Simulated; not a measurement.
# Bands, cutoff and cost in G0W0 for TlBr (Pm-3m)

Aim: see how the G0W0 gap of TlBr (Pm-3m) on PBE moves with empty bands and screening cutoff, and what each rung costs.

Program: an electronic-structure code. Level of theory: G0W0 on PBE, plane waves, PAW; PAW set soft_1. Results are calculated unless marked as measured.

Report form: the programs' logs are mostly left out.

## Step 1: Starting point

Symmetry: Pm-3m, No. 221, cubic system. Conventional cell: a = 3.980 Å, b = 3.980 Å, c = 3.980 Å, α = 90.00°, β = 90.00°, γ = 90.00°. Nearest to Tl lie 8 Br at 3.45 Å. Br has 8 Tl at 3.45 Å nearest. Farther neighbours and most contacts between anions are not listed.

The cell and positions come from the Crystallography Open Database and are kept as given unless a step says otherwise. Spin-orbit coupling is left out unless a step names it.

## Step 2: 66 empty bands, screening to 60 eV

Now the one-shot GW correction: screening in the RPA, then the self-energy of the levels asked for. This step takes PAW set soft_1 files.

input.yaml

```yaml
crystal:
  lattice:
    - [3.98, 0.0, 0.0]
    - [0.0, 3.98, 0.0]
    - [0.0, 0.0, 3.98]
  atoms:
    - { symbol: Tl, position: [0.0, 0.0, 0.0] }
    - { symbol: Br, position: [0.5, 0.5, 0.5] }
kpoints:
  mp_grid: { grid: [4, 4, 4] }
hamiltonian:
  xc: pbe
  pseudopotentials: { kind: paw, paw: { folder: soft_1 } }
scf:
  occupations: { method: fixed }
gw:
  n_empty_bands: 66
  ecut_chi: 60
  qp_bands: [v2, c2]
  qp_kpoints: band_edges
  screening: { model: contour_deformation }
```

Launch:

```bash
$ dft run input.yaml --threads 24 --pin off --max-ram 82944MiB --backend cuda --events-out ev --progress --plain --runs-dir out --devices 1 --max-vram 78GiB
```

Elapsed: 2.8 s, on 1 × NVIDIA GB200 (shared by 2 runs) with 24 threads of Arm Neoverse V2, shared host; peak memory 1.1 GiB.

Numbers from this step:

- bands summed: 76
- RPA ε∞ on this mesh (eigenvalues): 6.590, 6.590, 6.590
- plane waves in the screening matrix: 81
- q-points in the mesh: 64
- G0W0 gap on the mesh: 2.636 eV
- k of the valence top: 0, 0, -0.5
- k of the conduction bottom: 0, 0, -0.5
- starting gap on the mesh: 1.855 eV
- Z at the valence top: 0.7654
- Z at the conduction bottom: 0.8032
- least direct G0W0 gap on the computed points: 2.636 eV

The gap on the mesh goes from 1.86 eV to 2.64 eV, a correction of +0.78 eV. Between the two edge states, bare exchange in place of the xc potential would open the gap by 5.75 eV, and correlation takes back 4.96 eV.

## Step 3: 188 empty bands, screening to 120 eV

Bands and screening cutoff are moved together, since each hides the error of the other.

Edit input.yaml of step 2 so:

```diff
@@ -16,4 +16,4 @@
 gw:
-  n_empty_bands: 66
-  ecut_chi: 60
+  n_empty_bands: 188
+  ecut_chi: 120
   qp_bands: [v2, c2]
```

Run time: 3.7 s. Hardware: 1 × NVIDIA GB200 (shared by 2 runs) with 24 threads; peak memory 1.2 GiB.

This step gave:

```yaml
bands_summed: 198
rpa_eps_infinity_on_this_mesh_eigenvalues: 6.580, 6.580, 6.580
plane_waves_in_the_screening_matrix: 179
q_points_in_the_mesh: 64
g0w0_gap_on_the_mesh: 2.823 eV
k_of_the_valence_top: 0, 0, -0.5
k_of_the_conduction_bottom: 0, 0, -0.5
starting_gap_on_the_mesh: 1.855 eV
z_at_the_valence_top: 0.7608
z_at_the_conduction_bottom: 0.8021
least_direct_g0w0_gap_on_the_computed_points: 2.823 eV
```

Against the run with 4×4×4 mesh, 66 empty bands, screening to 60 eV, PAW set soft_1 files, the gap moves by +0.19 eV.

## Step 4: 404 empty bands, screening to 200 eV

Edit input.yaml of step 3 so:

```diff
@@ -16,4 +16,4 @@
 gw:
-  n_empty_bands: 188
-  ecut_chi: 120
+  n_empty_bands: 404
+  ecut_chi: 200.0
   qp_bands: [v2, c2]
```

It took 4.3 s on 1 × NVIDIA GB200 (shared by 2 runs) with 24 threads; peak memory 1.5 GiB.

This step gave:

```
bands summed                                 : 414
RPA ε∞ on this mesh (eigenvalues)            : 6.578, 6.578, 6.578
plane waves in the screening matrix          : 437
G0W0 gap on the mesh                         : 2.981 eV
k of the valence top                         : 0, 0, -0.5
k of the conduction bottom                   : 0, 0, -0.5
starting gap on the mesh                     : 1.855 eV
least direct G0W0 gap on the computed points : 2.981 eV
```

Against the run with 4×4×4 mesh, 188 empty bands, screening to 120 eV, PAW set soft_1 files, the gap moves by +0.16 eV.

## Step 5: Changing the frequency model: 4×4×4 mesh, 188 empty bands, screening to 120 eV, plasmon pole, PAW set soft_1 files

A plasmon pole stands in for the full frequency dependence of the screening; this run shows what that costs in accuracy. Bands and cutoff differ from the step before, so it is read against an earlier run that matches them.

Edit input.yaml of step 4 so:

```diff
@@ -16,6 +16,6 @@
 gw:
-  n_empty_bands: 404
-  ecut_chi: 200.0
+  n_empty_bands: 188
+  ecut_chi: 120
   qp_bands: [v2, c2]
   qp_kpoints: band_edges
-  screening: { model: contour_deformation }
+  screening: { model: godby_needs }
```

It took 3.1 s on 1 × NVIDIA GB200 (shared by 2 runs) with 24 threads; peak memory 1.2 GiB; 6.8 s of CPU time.

This step gave:

```
bands summed                                 : 198
plasmon-pole fit frequency                   : 20.91 eV
RPA ε∞ on this mesh (eigenvalues)            : 6.580, 6.580, 6.580
plane waves in the screening matrix          : 179
G0W0 gap on the mesh                         : 2.806 eV
k of the valence top                         : 0, 0, -0.5
k of the conduction bottom                   : 0, 0, -0.5
starting gap on the mesh                     : 1.855 eV
least direct G0W0 gap on the computed points : 2.806 eV
```

Against the run with 4×4×4 mesh, 188 empty bands, screening to 120 eV, PAW set soft_1 files, the gap moves by −0.017 eV.

## Step 6: Changing the files: 4×4×4 mesh, 188 empty bands, screening to 120 eV, hard PAW files

Other atomic data (hard PAW) test the pseudisation: the cutoff goes from 420 to 680 eV and the valence electrons from 20 to 38, which opens shells that were frozen.

This step: G0W0 on PBE, plane waves, PAW.

input.yaml, the sections that differ from step 5:

```yaml
hamiltonian:
  xc: pbe
  pseudopotentials: { kind: paw, source: dft }
gw:
  n_empty_bands: 188
  ecut_chi: 120
  qp_bands: [v2, c2]
  qp_kpoints: band_edges
  screening: { model: contour_deformation }
# crystal, kpoints, scf: as in step 5
```

It took 3.5 s on 1 × NVIDIA GB200 (shared by 2 runs) with 24 threads; peak memory 1.3 GiB.

This step gave:

```
bands summed                                 : 207
RPA ε∞ on this mesh (eigenvalues)            : 6.582, 6.582, 6.582
plane waves in the screening matrix          : 179
G0W0 gap on the mesh                         : 2.802 eV
k of the valence top                         : 0, 0, -0.5
k of the conduction bottom                   : 0, 0, -0.5
starting gap on the mesh                     : 1.854 eV
least direct G0W0 gap on the computed points : 2.802 eV
```

Against the run with 4×4×4 mesh, 188 empty bands, screening to 120 eV, PAW set soft_1 files, the gap moves by −0.02 eV.

## Step 7: The runs together

Times are wall times on 1 × NVIDIA GB200 (shared by 2 runs) with 24 threads of Arm Neoverse V2, shared host, good to a factor of about two.

```csv
mesh,files,frequency,bands summed,cutoff (eV),start (eV),G0W0 (eV),time,host memory (GiB)
4×4×4,PAW set soft_1,contour deformation,76,60,1.855,2.636,2.8 s,1.1
4×4×4,PAW set soft_1,contour deformation,198,120,1.855,2.823,3.7 s,1.2
4×4×4,PAW set soft_1,contour deformation,414,200,1.855,2.981,4.3 s,1.5
4×4×4,PAW set soft_1,plasmon pole,198,120,1.855,2.806,3.1 s,1.2
4×4×4,hard PAW,contour deformation,207,120,1.854,2.802,3.5 s,1.3
```

The parts of the quasiparticle energy at the two band edges (eV; QP = start + Σx + Σc − Vxc):

```csv
run,edge,start,Σx,Σc,Vxc,Z,QP
76 bands,valence top,5.26,-19.00,1.89,-16.67,0.77,4.81
76 bands,conduction bottom,7.11,-6.82,-3.08,-10.24,0.80,7.45
198 bands,valence top,5.26,-19.00,1.52,-16.67,0.76,4.45
198 bands,conduction bottom,7.11,-6.82,-3.26,-10.24,0.80,7.27
414 bands,valence top,5.26,-19.00,1.28,-16.67,0.76,4.21
414 bands,conduction bottom,7.11,-6.82,-3.34,-10.24,0.80,7.19
```

## Step 8: Summary of results

| Quantity | Value |
| --- | --- |
| 76 bands, 60 eV | 2.636 eV |
| 198 bands, 120 eV | 2.823 eV |
| 414 bands, 200 eV | 2.981 eV |
| estimated limit in bands and cutoff | 3.13 eV |
| mesh and start | 4×4×4, PBE |

A line in one over the bands through the two highest rungs gives 3.13 eV, +0.14 eV from the top rung; the pair below gives 2.94 eV, so the estimate is still climbing. The rungs stand 0.49 eV (76 bands), 0.30 eV (198 bands) and 0.14 eV (414 bands) from it. From 76 to 414 bands the gap moves by +0.34 eV. Σc changes by −0.60 eV at the valence top and −0.26 eV at the conduction bottom, so the valence edge carries most of the change. The plasmon-pole model gives −0.02 eV against contour deformation, 2 % of the correction. Hard PAW files move the gap by −0.02 eV at equal bands and cutoff, −0.001 eV of it in the start. The 4×4×4 mesh is coarse for this cell (its supercell is 16 Å along the shortest edge). The RPA ε∞ on it, from the PBE start, is 6.58; such meshes misread the long-range screening, most where the gap is narrow. Where an edge is built on 6p states of lead, bismuth or thallium, scalar-relativistic gaps usually stand too wide, by a few tenths to over one eV. The many-body steps are scalar-relativistic: spin-orbit coupling is not in them.

[Paths, hosts, dates, memory and timing lines, banners, echoed tables and standing remarks are left out of the program output.]

[Logs are printed without paths, hosts, clocks, repeated set-up lines and the standing remarks that a program may print on its own settings, such as how far it seeks lower states.]

[Runs of the session that timed out or met a known fault of the program may be left out.]

[Cells called generated may have been cut or substituted from an entry of the Crystallography Open Database or the Materials Project.]

[Hosts, paths, dates, database ids (printed as entryN), source tags and the programs' standing remarks are cut or masked in the printed files.]
